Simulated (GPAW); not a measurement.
```
Bands by layer and vacuum level of monolayer SiS2
1.0
     7.94686    0.00000    0.00000
     0.00000    5.87957    0.00000
     0.00000    0.00000   18.01918
S Si
8 4
Direct
  0.35510 0.65508 0.58431
  0.14490 0.15508 0.58431
  0.89592 0.68978 0.57719
  0.60408 0.18978 0.57719
  0.39592 0.27882 0.42281
  0.10408 0.77882 0.42281
  0.85510 0.31352 0.41569
  0.64490 0.81352 0.41569
  0.13576 0.81565 0.54022
  0.36424 0.31564 0.54022
  0.63576 0.15296 0.45978
  0.86424 0.65296 0.45978
# method: DFT, PBEsol, PAW datasets of GPAW, plane waves, scalar-relativistic
# program: GPAW 26.7.0
# settings of one run: cutoff 420 eV, 4×6×1 k-mesh, Fermi-Dirac occupations, smearing width 0.02 eV, gpaw pw, DOS method Gaussian, spectral half width 0.2 eV, supercell matrix ([1, 0, 0], [0, 1, 0], [0, 0, 1]), primitive lattice ([7.946856, 0.0, 0.0], [0.0, 5.879571, 0.0], [0.0, 0.0, 18.019175]) Å, weights of the smooth orbitals' Fourier coefficients, renormalised
# cost: 3 runs, 8.6 min in all on 4 MPI ranks of Intel Xeon Platinum 8488C (Sapphire Rapids), shared host (the runs of this entry)
# notes: The affinity uses the Kohn–Sham gap, which is too small, so the true affinity is lower and the true ionisation potential usually higher.
# ionisation potential: 6.57 eV
# electron affinity (Kohn–Sham): 3.26 eV
```

[Logs are printed without paths, hosts, clocks, repeated set-up lines and the standing remarks that a program may print on its own settings, such as how far it seeks lower states.]

[Hosts, paths, dates, database ids (printed as entryN), source tags and the programs' standing remarks are cut or masked in the printed files.]

[Maps of the electrostatic potential energy from the unnamed code leave out the sawtooth potential of an applied field or a dipole correction, so their vacuum need not be flat; work functions include it.]
